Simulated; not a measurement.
# GaSb (F-43m): phonons at finite temperature

Aim: the vibrations and stability of GaSb with thermal and zero-point motion included.

Main program and level: unnamed code; DFT PBEsol, scalar-relativistic, plane waves, PAW; PAW set soft_1.

The database entry behind the starting cell differs from later determinations by our own check (about 0.4 % long), so it need not match the best structure at ambient conditions.

**1. The structure**

Symmetry: F-43m, No. 216, cubic system. The conventional cell has a = 6.118 Å, b = 6.118 Å, c = 6.118 Å, α = 90.00°, β = 90.00°, γ = 90.00°. Nearest to Ga lie 4 Sb at 2.65 Å. Nearest to Sb lie 4 Ga at 2.65 Å. Farther neighbours are not listed.

**2. A first coarse run**

Before spending time, one coarse run tells the gap and the pressure of the starting cell.

Input file input.yaml:

```yaml
crystal:
  lattice:
    - [0.0, 3.059, 3.059]
    - [3.059, 0.0, 3.059]
    - [3.059, 3.059, 0.0]
  atoms:
    - { symbol: Ga, position: [0.0, 0.0, 0.0] }
    - { symbol: Sb, position: [0.25, 0.25, 0.25] }
kpoints:
  mp_grid: { grid: [6, 6, 6] }
hamiltonian:
  xc: pbesol
  pseudopotentials: { kind: paw, paw: { folder: soft_1 }, xc_functional: pbe }
scf:
  occupations: { method: gaussian, width: 0.1 }
  lower_state_search: "off"
output:
  forces: true
  stress: true
  eigenvalues: true
```

On the command line:

```bash
dft run input.yaml --threads 8 --pin off --max-ram 16384MiB --backend cpu --events-out ev --progress --plain --runs-dir out
```

Numbers of over 12 decimals in the logs are rounded to 6 here.

Log:

```text
Engine: dft, aarch64-unknown-linux-gnu
Pseudopotentials: kind: paw
Pseudopotential: Ga, paw, valence charge 13, recommended cutoff 420 eV (normal), soft_1/Ga.paw
Pseudopotential: Sb, paw, valence charge 15, recommended cutoff 420 eV (normal), soft_1/Sb.paw
Functional definition: PBEsol
  exchange = pbesol_x
  correlation = pbesol_c
Crystal: 2 atoms, lattice volume = 57.249 Å³
Basis set: ecut = 420 eV, 1139 PW (Γ), exchange–correlation on 60×60×60 points (8 copies of the dense FFT grid, shifted against one another)
Bands: 18, of which v1, the nominal top of the filled ones, is band 14 counted from 1 (13 counted from 0)
Symmetry: 24 space group operations
Space group: F-43m (ITA 216), of the structure as read, at distance tolerance 3.9e-5 Å
k-points: 16 of 216 (time reversal used)
Non-local potential: Ga, projectors of the file, l = 0: 2, l = 1: 2, l = 2: 3, l = 3: 1
Non-local potential: Sb, projectors of the file, l = 0: 2, l = 1: 2, l = 2: 2, l = 3: 1
PAW form: soft (Blöchl's): semilocal exchange-correlation on the pseudo side does not see the compensation charge
PAW frozen core: Ga, regenerated for the run's functional, and the local potential with it (the file was generated under x = pbe(κ = 0.804, μ = 0.219515), c = pbe(β = 0.066725))
PAW frozen core: Sb, regenerated for the run's functional, and the local potential with it (the file was generated under x = pbe(κ = 0.804, μ = 0.219515), c = pbe(β = 0.066725))
PAW one-centre angular grid: Ga, 590 points (default); XC on 64 Gauss nodes
PAW one-centre angular grid: Sb, 590 points (default); XC on 64 Gauss nodes
Initial density: superposition of atomic densities (chi_scale 0.1, normalization cell, long waves kept (reshape's long-wave potential 0.00 eV rms))
Initial wavefunctions: pseudopotential atomic-orbital guess
Functional: x = pbesol(κ = 0.804, μ = 0.123457), c = pbesol(β = 0.046)
SCF iter   1: F=—  HF=-10151.669492 eV  |F-HF|=—  |Δ(HF+E_count)|=         —  Δρ=3.20e-2  dr2=4.17e-1  ethr=3.10e-3  ⟨swp⟩=5.9  Hψ=1556  notcnv=0
preconditioner: auto → none  [insulator: Δε(μ)=0.354 eV  Ē_g=14.711 eV  σ=0.100 eV  W_gap=0.68  n_scr=14 (ndim 8)  ℏωp=20.8 eV  f_vac=0.007  D(μ)=0.15/eV (n_scr^D=0)  ε∞_Penn≈3.0]
SCF iter   2: F=—  HF=-10151.592547 eV  |F-HF|=—  |Δ(HF+E_count)|=   7.69e-2  Δρ=1.45e-2  dr2=7.12e-2  ethr=1.49e-3  ⟨swp⟩=2.1  Hψ=481  notcnv=0
SCF iter   3: F=—  HF=-10151.591229 eV  |F-HF|=—  |Δ(HF+E_count)|=   1.32e-3  Δρ=5.20e-3  dr2=1.52e-2  ethr=2.54e-4  ⟨swp⟩=2.0  Hψ=496  notcnv=0
SCF iter   4: F=—  HF=-10151.584302 eV  |F-HF|=—  |Δ(HF+E_count)|=   6.93e-3  Δρ=8.27e-4  dr2=2.01e-4  ethr=5.41e-5  ⟨swp⟩=2.0  Hψ=495  notcnv=0
SCF iter   5: F=—  HF=-10151.584303 eV  |F-HF|=—  |Δ(HF+E_count)|=   4.17e-7  Δρ=3.64e-4  dr2=2.71e-5  ethr=7.18e-7  ⟨swp⟩=2.0  Hψ=438  notcnv=0
SCF iter   6: F=—  HF=-10151.584303 eV  |F-HF|=—  |Δ(HF+E_count)|=   6.77e-7  Δρ=3.29e-5  dr2=4.04e-7  ethr=9.68e-8  ⟨swp⟩=2.0  Hψ=494  notcnv=0
SCF iter   7: F=-10151.584303 eV  HF=-10151.584303 eV  |F-HF|=1.77e-8  |Δ(HF+E_count)|=   1.21e-7  Δρ=6.33e-6  dr2=1.96e-8  ethr=3.57e-10  ⟨swp⟩=6.9  Hψ=1524  notcnv=0
SCF 1 converged in 7 iterations: F = -10151.584303 eV  dr2 = 1.96e-8
  greatest PAW one-centre occupation: 0.996 electrons in one spin orbital (limit 2), on the Sb atom at site 1 (counted from 0), in its partial waves of l = 2
SCF converged after 7 iterations
Free energy (F): -10151.584303 eV
Harris-Foulkes:  -10151.584303 eV  (|F-HF|=1.77e-8)
Internal energy: -10151.583476 eV  (E = F + TS)
E sigma→0 (E₀):  -10151.583890 eV
Entropy (-TS):   -0.000827 eV (-0.414 meV/atom)
Fermi energy:    7.728508 eV
--- Per-component energies (eV) ---
  E_band       = -261.081714
  E_kinetic    = 275.770458
  E_local      = -3381.978778  (includes V_loc(G=0)·N_el)
  E_nonlocal   = 299.824254
  E_hartree    = 1728.828702
  E_xc         = -160.310039
  E_vxc        = -145.993549  (∫ρ·V_xc dr)
  E_paw        = -6420.993683  (= ΣΔE_a)
  E_vpaw       = -766.355783  (= ΣTr[D̂ρ^β])
  E_aug_tail   = -0.000086  (compensation charges beyond the density's cutoff)
  E_ewald      = -2493.919138
  E_core_change = 1.194834  (= ΣΔE_core)
  E_smearing   = -0.000827  (= −TS)
  E_closure    = 0.000000  (closes the sum)
  Σ components = -10151.584303   (vs F -10151.584303, Δ=0.00e0)
--- Forces (eV/Å), atoms counted from 1 ---
  atom   1  Ga     0.00000000     0.00000000     0.00000000
  atom   2  Sb    -0.00000000     0.00000000    -0.00000000
  max |Σ_I F_I| component: 2.20e-16 eV/Å
--- Stress (GPa, compression-positive) ---
       -0.072367      -0.000000      -0.000000
        0.000000      -0.072367       0.000000
       -0.000000       0.000000      -0.072367
  P = ⅓ Tr σ = -0.0724 GPa (-0.724 kbar)
--- Band table (eV; the first three rows and the last of 16) ---
  k-point 0: bands = [... 10 lower, -3.8185, 7.6662, 7.6852, 7.6852, 7.6852, 10.4501, 10.4501, 10.4501]
  k-point 1: bands = [... 10 lower, -3.5361, 4.9610, 7.2818, 7.2818, 8.6562, 10.9933, 10.9933, 11.5911]
  k-point 2: bands = [... 10 lower, -2.7832, 2.4911, 6.7386, 6.7386, 8.2255, 11.4359, 11.4359, 14.0470]
  k-point 15: bands = [... 10 lower, -1.3357, 0.9710, 4.4824, 4.6563, 10.2075, 10.4495, 13.7307, 13.7663]
```

Wall time 0.51 s (8 threads of Arm Neoverse V1, shared host); peak memory 0.36 GiB; 2.3 s of CPU time.

The column dr2 measures how far the density is from self-consistency, as an energy; F and HF (Harris–Foulkes) agree once it is small.

This step gave:

```
pressure          : -0.07237 GPa
volume per atom   : 28.62 Å³/atom
gap on the k-mesh : 0 eV
```

The start is under -0.072 GPa at this level and looks like a metal on this mesh.

**3. Finding the static equilibrium**

Phonons are second derivatives about a minimum, so cell and atoms are relaxed first, inside the symmetry of the start.

input.yaml: that of step 2 with these lines changed.

```diff
@@ -9,3 +9,3 @@
 kpoints:
-  mp_grid: { grid: [6, 6, 6] }
+  mp_grid: { grid: [12, 12, 12] }
 hamiltonian:
@@ -20 +20,10 @@
   eigenvalues: true
+  write_density: true
+  write_potential: true
+  elf: true
+  volumetric_format: npy
+relax:
+  adjacent_minimum: "off"
+  f_tol: 0.005
+  max_steps: 80
+  cell: { stress_tol: 0.05 }
```

Log:

```text
[...]
Crystal: 2 atoms, lattice volume = 57.249 Å³
Basis set: ecut = 420 eV, 1139 PW (Γ), exchange–correlation on 60×60×60 points (8 copies of the dense FFT grid, shifted against one another)
Bands: 18, of which v1, the nominal top of the filled ones, is band 14 counted from 1 (13 counted from 0)
Symmetry: 24 space group operations
[...]
k-points: 72 of 1728 (time reversal used)
[...]
SCF iter   1: F=—  HF=-10151.700735 eV  |F-HF|=—  |Δ(HF+E_count)|=         —  Δρ=3.16e-2  dr2=4.08e-1  ethr=3.10e-3  ⟨swp⟩=6.0  Hψ=7001  notcnv=0
[...]
SCF iter   7: F=-10151.616705 eV  HF=-10151.616705 eV  |F-HF|=1.71e-8  |Δ(HF+E_count)|=   8.56e-8  Δρ=6.22e-6  dr2=1.86e-8  ethr=3.57e-10  ⟨swp⟩=11.0  Hψ=10740  notcnv=0
SCF 1 converged in 7 iterations: F = -10151.616705 eV  dr2 = 1.86e-8
[...]
relax step   1: F+E_penalty+E_count = -10151.61670530 eV  Δ(F+E_penalty+E_count) = +0.000e0 eV  max|allowed force component| = 7.409e-17 eV/Å  Δτ_max = 0.0000 Å  P = -0.157 GPa  Ω = 57.249 Å³  (7 SCF iters, dr2 threshold 1.00e-7 eV, accepted)
Crystal: 2 atoms, lattice volume = 57.018 Å³
[...]
iter 1 solved again at ethr=7.27e-8 eV; its pass at ethr=3.10e-3 eV (dr2=2.04e-5 eV) is discarded
[...]
SCF iter   4: F=-10151.616812 eV  HF=-10151.616812 eV  |F-HF|=7.13e-9  |Δ(HF+E_count)|=   2.19e-7  Δρ=5.71e-6  dr2=1.13e-8  ethr=2.19e-10  ⟨swp⟩=7.1  Hψ=8976  notcnv=0
SCF 2 converged in 4 iterations: F = -10151.616812 eV  dr2 = 1.13e-8
relax step   2: F+E_penalty+E_count = -10151.61681216 eV  Δ(F+E_penalty+E_count) = -1.069e-4 eV  max|allowed force component| = 3.493e-17 eV/Å  Δτ_max = 0.0000 Å  P = +0.049 GPa  Ω = 57.018 Å³  energy of the carried Pulay correction = +2.864e-5 eV  (4 SCF iters, dr2 threshold 6.14e-8 eV, accepted)
[...]
SCF iter   1: F=—  HF=-10151.616781 eV  |F-HF|=—  |Δ(HF+E_count)|=         —  Δρ=6.87e-6  dr2=1.59e-8  ethr=4.19e-7  ⟨swp⟩=3.0  Hψ=10419  notcnv=0
eigensolver tolerance schedule: the retry pair's looser diagonalisation over-reported the residual by 7372.90 of it (diagonalisation noise at 283.51 of the residual, at the tolerance the schedule requests for it); recorded, not acted on — ethr = c·dr2/N_el stays at c = 1.0e-1
[...]
SCF iter   2: F=—  HF=-10151.616781 eV  |F-HF|=—  |Δ(HF+E_count)|=   3.78e-7  Δρ=4.94e-6  dr2=6.74e-9  ethr=5.68e-11  ⟨swp⟩=3.0  Hψ=2837  notcnv=0
[...]
SCF iter   5: F=-10151.616781 eV  HF=-10151.616781 eV  |F-HF|=3.64e-12  |Δ(HF+E_count)|=  2.00e-11  Δρ=1.76e-7  dr2=1.40e-11  ethr=1.00e-12  ⟨swp⟩=4.1  Hψ=6549  notcnv=0
SCF 3 converged in 5 iterations: F = -10151.616781 eV  dr2 = 1.40e-11
relax step   3: F+E_penalty+E_count = -10151.61678082 eV  Δ(F+E_penalty+E_count) = +3.134e-5 eV  max|allowed force component| = 2.564e-17 eV/Å  Δτ_max = 0.0000 Å  P = +0.049 GPa  Ω = 57.018 Å³  stress off target by 4.94e-2 GPa  SCF on the basis re-selected at this cell (its energy is not comparable with the rows above)  (5 SCF iters)
basis re-selected at this cell: Δ(F+E_penalty+E_count) = +3.134e-5 eV, ΔP = -0.000 GPa vs the last step (what re-selecting the basis moved, of the pressure what is left beyond the Pulay correction that the steps carried, after the strain that the cell walked since its last selection, with what the two solves' SCF thresholds leave and, on support functions, any second-order correction that the steps lacked; it is no m [...]
SCF converged after 5 iterations
Free energy (F): -10151.616781 eV
[...]
Internal energy: -10151.616653 eV  (E = F + TS)
E sigma→0 (E₀):  -10151.616717 eV
Entropy (-TS):   -0.000127 eV (-0.064 meV/atom)
Fermi energy:    7.787809 eV
[...]
--- Stress (GPa, compression-positive) ---
        0.049353      -0.000000       0.000000
       -0.000000       0.049353       0.000000
       -0.000000       0.000000       0.049353
  P = ⅓ Tr σ = 0.0494 GPa (0.494 kbar)
--- Band table (eV; the first three rows and the last of 72) ---
  k-point 0: bands = [... 10 lower, -3.8019, 7.7295, 7.7295, 7.7295, 7.7410, 10.4990, 10.4990, 10.4990]
  k-point 1: bands = [... 10 lower, -3.7299, 6.4086, 7.6050, 7.6050, 8.6140, 10.6700, 10.6700, 10.7464]
  k-point 2: bands = [... 10 lower, -3.5181, 5.0066, 7.3241, 7.3241, 8.7159, 11.0444, 11.0444, 11.6496]
  k-point 71: bands = [... 10 lower, -1.2935, 1.0391, 4.3418, 4.5637, 11.4090, 11.9846, 12.1152, 12.4390]
--- Relaxed structure (2 steps of the walk, 2 accepted, 1 SCFs on fresh bases) ---
  F+E_penalty+E_count = -10151.61678082 eV   max|allowed force component| = 2.564e-17 eV/Å   (the final SCF, on the basis selected at the relaxed cell)
  cell:  # Å, volume = 57.0179 Å³
    - [0, 3.054877, 3.054877]
    - [3.054877, 0, 3.054877]
    - [3.054877, 3.054877, 0]
  atoms:
    - { symbol: Ga, position: [0, 0, 0] }
    - { symbol: Sb, position: [0.25, 0.25, 0.25] }
```

Wall time 3.7 s (8 threads); peak memory 0.5 GiB.

The steps of the relaxation:

```csv
step,energy less that of the first step (eV),largest force component (eV/Å),pressure (GPa),volume (Å³)
1,0.0000,0.0000,-0.16,57.25
2,-0.0001,0.0000,0.05,57.02
3*,-0.0001,0.0000,0.05,57.02
```

Relaxation steps marked * repeat the geometry before them on a plane-wave basis chosen anew for their cell, so energy and pressure can jump there.

Forces are held to the 24 operations that the run works with; a distortion that breaks them can't arise in this run.

```csv
"conventional cell, symmetrised",before,after,change
a (Å),6.118,6.110,-0.1 %
b (Å),6.118,6.110,-0.1 %
c (Å),6.118,6.110,-0.1 %
volume (Å³/atom),28.62,28.51,-0.4 %
```

Final coordinates:

```
Ga Sb
1.0
     0.00000    3.05488    3.05488
     3.05488    0.00000    3.05488
     3.05488    3.05488    0.00000
Ga Sb
1 1
Direct
  0.00000 0.00000 0.00000
  0.25000 0.25000 0.25000
```

Numbers from this step:

* pressure: 0.04935 GPa
* volume per atom: 28.51 Å³/atom

Electrostatic potential energy in the ac plane of a cell with a along [110], b along [-110] and c along [001] of the cube at fractional y = 0.500, with atoms of Ga and Sb within 0.2 Å of it. With pseudopotentials it is smooth inside the atoms' cores, unlike the true potential.

Ten even steps from '0' (-32 eV) to '9' (24 eV), each cell a mean:
```
777777777777777777777777
777777777777777777777777
777777777777777777777777
777777777777777777777777
777776677777777776677777
777765556777777765556777
777658865677777658865677
777579995677777579995677
666569985666666569985666
235656755642235656755642
003666566510003666566510
002577776300002577776300
002677776400002677776400
014677777520014677777520
456777777764456777777764
777777777777777777777777
```
Columns run along a (8.6 Å; values clipped at the 3rd and 97th percentile), rows up along c (6.1 Å), edges of the conventional cell, whose origin can differ from the input's. Atoms in or near the plane, at fractional coordinates: Ga at (0.75, 0.50), Ga at (0.25, 0.50), Sb at (0.50, 0.25), Sb at (0.00, 0.25).

ELF in the ac plane of a cell with a along [110], b along [-110] and c along [001] of the cube at fractional y = 0.500, with atoms of Ga and Sb within 0.2 Å of it. It is the smooth field of the valence electrons, not physical close to the nuclei.

Ten even steps from '0' (0.01) to '9' (0.64), each cell a mean:
```
331000000123331000000123
100000000000100000000000
000001110000000001110000
000123321000000123321000
001244443100001244443100
002344444310002344444310
224431124432224431124432
666420113566666420113566
789630014898789630014898
569953247985569953247985
137985469852137985469852
015885479630015885479630
025763257631025763257631
346641026653346641026653
677520014676677520014676
765200001367765200001367
```
Columns run along a (8.6 Å), rows up along c (6.1 Å), edges of the conventional cell, whose origin can differ from the input's. Atoms in or near the plane, at fractional coordinates: Ga at (0.75, 0.50), Ga at (0.25, 0.50), Sb at (0.50, 0.25), Sb at (0.00, 0.25).

Valence density in the ac plane of a cell with a along [110], b along [-110] and c along [001] of the cube at fractional y = 0.500, with atoms of Ga and Sb within 0.2 Å of it. It is the smooth field of the valence electrons, not physical close to the nuclei.

Values in e/Å³, 9 rows by 16 columns, each cell a mean:
```
 0  0  0  0  0  0  0  0  0  0  0  0  0  0  0  0
 0  0  0  0  0  0  0  0  0  0  0  0  0  0  0  0
 0  0  0  0  0  0  0  0  0  0  0  0  0  0  0  0
 0  0  0  2  4  0  0  0  0  0  0  2  4  0  0  0
 0  0  1 13 22  1  0  0  0  0  1 13 22  1  0  0
 2  1  0  1  1  0  1  2  2  1  0  1  1  0  1  2
11  2  0  0  0  0  1  8 11  2  0  0  0  0  1  8
 4  1  0  0  0  0  0  3  4  1  0  0  0  0  0  3
 0  0  0  0  0  0  0  0  0  0  0  0  0  0  0  0
```
Columns run along a (8.6 Å), rows up along c (6.1 Å), edges of the conventional cell, whose origin can differ from the input's. Atoms in or near the plane, at fractional coordinates: Ga at (0.75, 0.50), Ga at (0.25, 0.50), Sb at (0.50, 0.25), Sb at (0.00, 0.25).

**4. Tight relaxation**

The thresholds are tightened for a last relaxation ahead of the phonons, and where mesh or smearing change with them the cell follows.

input.yaml, the sections that differ from step 3:

```yaml
crystal:
  lattice:
    - [0.0, 3.0548771247, 3.0548771247]
    - [3.0548771247, 0.0, 3.0548771247]
    - [3.0548771247, 3.0548771247, 0.0]
  atoms:
    - { symbol: Ga, position: [0.0, 0.0, 0.0] }
    - { symbol: Sb, position: [0.25, 0.25, 0.25] }
scf:
  occupations: { method: methfessel_paxton, width: 0.2 }
  lower_state_search: "off"
output:
  forces: true
  stress: true
  eigenvalues: true
relax:
  adjacent_minimum: "off"
  f_tol: 0.001
  max_steps: 60
  cell: { stress_tol: 0.01 }
# kpoints, hamiltonian: as in step 3
```

Log:

```text
[...]
Crystal: 2 atoms, lattice volume = 57.018 Å³
Basis set: ecut = 420 eV, 1139 PW (Γ), exchange–correlation on 60×60×60 points (8 copies of the dense FFT grid, shifted against one another)
Bands: 18, of which v1, the nominal top of the filled ones, is band 14 counted from 1 (13 counted from 0)
Symmetry: 24 space group operations
[...]
k-points: 72 of 1728 (time reversal used)
[...]
k-point 71: bands = [... 10 lower, -1.3025, 1.0313, 4.3344, 4.5562, 11.3944, 11.9728, 12.1016, 12.4276]
--- Relaxed structure (3 steps of the walk, 3 accepted, 1 SCFs on fresh bases) ---
[...]
cell:  # Å, volume = 57.0678 Å³
    - [0, 3.055768, 3.055768]
    - [3.055768, 0, 3.055768]
    - [3.055768, 3.055768, 0]
  atoms:
    - { symbol: Ga, position: [0, 0, 0] }
    - { symbol: Sb, position: [0.25, 0.25, 0.25] }
[key lines of the parts left out:]
SCF converged after 6 iterations
Free energy (F): -10151.616557 eV
Fermi energy:    7.765759 eV
P = ⅓ Tr σ = -0.0001 GPa (-0.001 kbar)
```

Run time: 4.3 s. Hardware: 8 threads; peak memory 0.5 GiB.

Little changed from the start: no atom moved by 0.005 Å and no cell edge by 0.1 %.

Numbers from this step:

```yaml
pressure: -8.69e-5 GPa
volume_per_atom: 28.53 Å³/atom
```

The residual pressure is -8.7e-5 GPa, small enough for phonons.

[end of part 1 of 3]

[Logs are printed without paths, hosts, clocks, repeated set-up lines and the standing remarks that a program may print on its own settings, such as how far it seeks lower states.]

[Hosts, paths, dates, database ids (printed as entryN), source tags and the programs' standing remarks are cut or masked in the printed files.]

[A step with changed settings may run another functional than the one named; its input shows which.]

[Pressures of single members of a volume series are the stress at the run's cutoff; with an incomplete basis they can lie off −dE/dV of the same runs, and they are not shown converged.]
